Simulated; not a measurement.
# CsPbI2Br (P4/mmm): the gap up the ladder of methods, part 2 of 2

What gap does each level of theory give for CsPbI2Br (P4/mmm), and in what time?

Density functionals, hybrids and G0W0, plane waves, PAW. Known limits of the many-body steps: finite bands, screening cutoff and k mesh; no spin-orbit coupling in G0W0.

So far. Step 9 (G0W0@PBE, 4×4×4 mesh, 1010 empty bands, screening to …): Over 7 of 18 irreducible mesh points the G0W0 gap is 2.436 eV, direct, at k = (-0.500, -0.500, -0.500). The PBE gap of this run on the mesh is 1.470 eV. The two states that bound the G0W0 gap lie that far apart at the start, so the correction of the gap is 2.436 − 1.470 = +0.966 eV.

In doubt: masses and optical values from hybrid runs of this build are listed as unsure (step 10), which bears on the screening that GW takes from such a start.

### Step 11. G0W0@PBEsol, 4×4×4 mesh, 1010 empty bands, screening to 150 eV, PAW set soft_1 files

This step: G0W0 on PBEsol, plane waves, PAW; PAW set soft_1.

File input.yaml:

```yaml
crystal:
  lattice:
    - [6.375296, 0.0, 0.0]
    - [0.0, 6.375296, 0.0]
    - [0.0, 0.0, 5.96222]
  atoms:
    - { symbol: Cs, position: [0.5, 0.5, 0.5] }
    - { symbol: Pb, position: [0.0, 0.0, 0.0] }
    - { symbol: I, position: [0.0, 0.5, 0.0] }
    - { symbol: I, position: [0.5, 0.0, 0.0] }
    - { symbol: Br, position: [0.0, 0.0, 0.5] }
kpoints:
  mp_grid: { grid: [4, 4, 4] }
hamiltonian:
  xc: pbesol
  pseudopotentials: { kind: paw, paw: { folder: soft_1 }, xc_functional: pbe }
scf:
  occupations: { method: fixed }
gw:
  n_empty_bands: 1010
  ecut_chi: 150.0
  qp_bands: [v2, c2]
  qp_kpoints: band_edges
  screening: { model: contour_deformation }
```

Command:

```
$ dft run input.yaml --threads 2 --pin off --max-ram 92160MiB --backend cuda --events-out ev --progress --plain --runs-dir out --devices 1 --max-vram 13GiB
```

The job ended after 1.8 min (1 × NVIDIA H100 80GB HBM3 (shared by 6 runs) with 2 threads of AMD EPYC 7R13 (Zen 3), shared host; peak memory 6 GiB).

This step gave:

- bands summed: 1042
- RPA ε∞ on this mesh (eigenvalues): 5.471, 7.273, 7.273
- plane waves in the screening matrix: 995
- G0W0 gap over the corrected points: 2.400 eV
- k of the valence top: -0.5, -0.5, -0.5
- k of the conduction bottom: -0.5, -0.5, -0.5
- starting gap on the mesh: 1.392 eV
- Z at the valence top: 0.7624
- Z at the conduction bottom: 0.7771
- least direct G0W0 gap over the corrected points: 2.400 eV

Over 7 of 18 irreducible mesh points the G0W0 gap is 2.400 eV, direct, at k = (-0.500, -0.500, -0.500). The PBEsol gap of this run on the mesh is 1.392 eV. The two states that bound the G0W0 gap lie that far apart at the start, so the correction of the gap is 2.400 − 1.392 = +1.008 eV. G0W0@PBEsol against G0W0@HSE06 with 1042 bands: 2.400 − 2.765 = −0.365 eV, with the same mesh, files and cutoffs, and both edges at the same k points.

### Step 12. The ladder

Each gap is the least one over the points named; times are wall times on shared hosts, not benchmarks. A G0W0 time includes the run's own self-consistent start. Runs with listed points see these and the mesh alone, so an edge that moves elsewhere is missed. Rows marked * are further runs, not shown as steps, whose inputs differ from the G0W0 step on the same start in the columns given; solver thresholds can differ too. Symmetry makes (0.500, 0.500, 0.500) and (-0.500, -0.500, -0.500) one point.

| level | mesh | files, cutoff | bands summed, screening | points | gap (eV) | valence top | conduction bottom | least direct gap (eV) | time |
| --- | --- | --- | --- | --- | --- | --- | --- | --- | --- |
| LDA | 4×4×4 | soft_1 PAW, 420 eV | - | mesh and listed points | 1.360 | (0.500, 0.500, 0.500) | (0.500, 0.500, 0.500) | 1.360 | 9.1 s |
| PBEsol | 4×4×4 | soft_1 PAW, 420 eV | - | mesh and listed points | 1.392 | (0.500, 0.500, 0.500) | (0.500, 0.500, 0.500) | 1.392 | 6 s |
| PBE | 4×4×4 | soft_1 PAW, 420 eV | - | mesh and path | 1.470 | (0.500, 0.500, 0.500) | (0.500, 0.500, 0.500) | 1.470 | 11 s |
| PBE+SOC | 4×4×4 | soft_1 PAW, 420 eV | - | mesh and listed points | 0.277 | (0.500, 0.500, 0.500) | (0.500, 0.500, 0.500) | 0.277 | 10 s |
| r2SCAN | 4×4×4 | soft_1 PAW, 500 eV | - | mesh and listed points | 1.795 | (0.500, 0.500, 0.500) | (0.500, 0.500, 0.500) | 1.795 | 11 s |
| HSE06 | 2×2×4 | soft_1 PAW, 420 eV | - | mesh and listed points | 2.065 | (0.500, 0.500, 0.500) | (0.500, 0.500, 0.500) | 2.065 | 24 s |
| PBE0 | 2×2×4 | soft_1 PAW, 420 eV | - | mesh and listed points | 2.735 | (0.500, 0.500, 0.500) | (0.500, 0.500, 0.500) | 2.735 | 21 s |
| G0W0@PBE* | 4×4×4 | soft_1 PAW, 420 eV | 198, 45 eV | 10 of 18 irreducible mesh points | 2.139 | (-0.500, -0.500, -0.500) | (-0.500, -0.500, -0.500) | 2.139 | 32 s |
| G0W0@PBE* | 4×4×4 | soft_1 PAW, 420 eV | 501, 90 eV | 7 of 18 irreducible mesh points | 2.301 | (-0.500, -0.500, -0.500) | (-0.500, -0.500, -0.500) | 2.301 | 53 s |
| G0W0@PBE | 4×4×4 | soft_1 PAW, 420 eV | 1042, 150 eV | 7 of 18 irreducible mesh points | 2.436 | (-0.500, -0.500, -0.500) | (-0.500, -0.500, -0.500) | 2.436 | 2.8 min |
| G0W0@PBE* | 2×2×2 | soft_1 PAW, 420 eV | 501, 90 eV | all 6 irreducible mesh points | 2.210 | (-0.500, -0.500, -0.500) | (-0.500, -0.500, -0.500) | 2.210 | 12 s |
| G0W0@HSE06 | 4×4×4 | soft_1 PAW, 420 eV | 1042, 150 eV | 7 of 18 irreducible mesh points | 2.765 | (-0.500, -0.500, -0.500) | (-0.500, -0.500, -0.500) | 2.765 | 4.8 min |
| G0W0@PBEsol | 4×4×4 | soft_1 PAW, 420 eV | 1042, 150 eV | 7 of 18 irreducible mesh points | 2.400 | (-0.500, -0.500, -0.500) | (-0.500, -0.500, -0.500) | 2.400 | 1.8 min |

### Step 13. Results

- LDA, over mesh and listed points: 1.360 eV
- PBEsol, over mesh and listed points: 1.392 eV
- PBE, over mesh and path: 1.470 eV
- PBE+SOC, over mesh and listed points: 0.277 eV
- r2SCAN, over mesh and listed points: 1.795 eV
- HSE06, over mesh and listed points: 2.065 eV
- PBE0, over mesh and listed points: 2.735 eV
- G0W0@PBE (1042 bands, 4×4×4), over 7 of 18 irreducible mesh points: 2.436 eV
- G0W0@HSE06, over 7 of 18 irreducible mesh points: 2.765 eV
- G0W0@PBEsol, over 7 of 18 irreducible mesh points: 2.400 eV
- known limits: finite bands, screening cutoff and k mesh; no spin-orbit coupling in G0W0

The rows run from 0.277 eV (PBE+SOC) to 2.765 eV (G0W0@HSE06). They differ in mesh, plane-wave cutoff, bands and screening cutoff of G0W0 and the points over which the gap was sought as well as in level, so only pairs that share these are like for like. PBEsol against LDA: 1.392 − 1.360 = +0.032 eV, with the same mesh, files and cutoff, and both edges at the same k points. PBE against PBEsol: 1.470 − 1.392 = +0.078 eV, with the same mesh, files and cutoff, and both edges at the same k points. PBE0 against HSE06: 2.735 − 2.065 = +0.670 eV, with the same mesh, files and cutoff, and both edges at the same k points. G0W0@HSE06 against G0W0@PBE with 1042 bands: 2.765 − 2.436 = +0.329 eV, with the same mesh, files and cutoffs, and both edges at the same k points. G0W0@PBEsol against G0W0@HSE06 with 1042 bands: 2.400 − 2.765 = −0.365 eV, with the same mesh, files and cutoffs, and both edges at the same k points. G0W0@PBE (1042 bands, 4×4×4) moves the gap of its own start on the mesh by 2.436 − 1.470 = +0.966 eV, between the same two levels. Both edges that PBE shows over mesh and path lie at k points where levels were corrected. Levels at other points were not corrected, so a lower G0W0 gap elsewhere in the zone is not ruled out. G0W0@HSE06 moves the gap of its own start on the mesh by 2.765 − 2.002 = +0.763 eV, between the same two levels. Both edges that HSE06 shows over mesh and listed points lie at k points where levels were corrected. Levels at other points were not corrected, so a lower G0W0 gap elsewhere in the zone is not ruled out. G0W0@PBEsol moves the gap of its own start on the mesh by 2.400 − 1.392 = +1.008 eV, between the same two levels. Both edges that PBEsol shows over mesh and listed points lie at k points where levels were corrected. Levels at other points were not corrected, so a lower G0W0 gap elsewhere in the zone is not ruled out. What spin-orbit coupling does to the G0W0 levels was not computed, so no sum with the G0W0 gap is formed. For G0W0@PBE: from 198 bands and 45 eV to 1042 bands and 150 eV the gap moves by 2.436 − 2.139 = +0.297 eV (rung by rung 2.139, 2.301, 2.436 eV); bands and screening cutoff rise together, so their parts are not told apart. A line in one over the bands through the two highest rungs gives 2.436 + (2.436 − 2.301) × 501 / (1042 − 501) = 2.561 eV, and through the pair below 2.301 + (2.301 − 2.139) × 198 / (501 − 198) = 2.407 eV. The two differ by 0.154 eV, not under the 0.030 eV asked, so the law does not hold well over these rungs and the limit is not known. The other G0W0 rows are shown at one basis each (1042 bands), so their distance from the limit is not known here. With the 2×2×2 mesh in place of the 4×4×4 mesh and all else as in the G0W0@PBE row with 501 bands, the gap differs by 2.210 − 2.301 = −0.091 eV, and that of the start by 1.396 − 1.470 = −0.074 eV. The G0W0 runs are scalar-relativistic. G0W0@PBE runs of this series with other atomic data on the same mesh, not shown as steps, give 2.422 eV (hard PAW, 680 eV, 1539 bands, screening to 195 eV); where bands and cutoffs differ too, the part of the files is not isolated. Failed or unusable runs of this series, left out of the table: DDH-PBE0 (2×2×4 mesh, soft_1 PAW files) reached its time limit after 19 min.

[Paths, hosts, dates, memory and timing lines, banners, echoed tables and standing remarks are left out of the program output.]

[Logs are printed without paths, hosts, clocks, repeated set-up lines and the standing remarks that a program may print on its own settings, such as how far it seeks lower states.]

[Runs of the session that timed out or met a known fault of the program may be left out.]

[Cells called generated may have been cut or substituted from an entry of the Crystallography Open Database or the Materials Project.]

[Hosts, paths, dates, database ids (printed as entryN), source tags and the programs' standing remarks are cut or masked in the printed files.]

[Where an RPA ε∞ is given, it is that of the G0W0 mesh and is not shown converged in it. Names of k-points follow the symmetry that the program found, which can be lower than the space group named. Band edges on a path are those of the sampled points; other points can move an edge, and change direct to indirect where valleys lie close.]

[Hybrid gaps are those of their k-mesh and are not shown converged in it.]
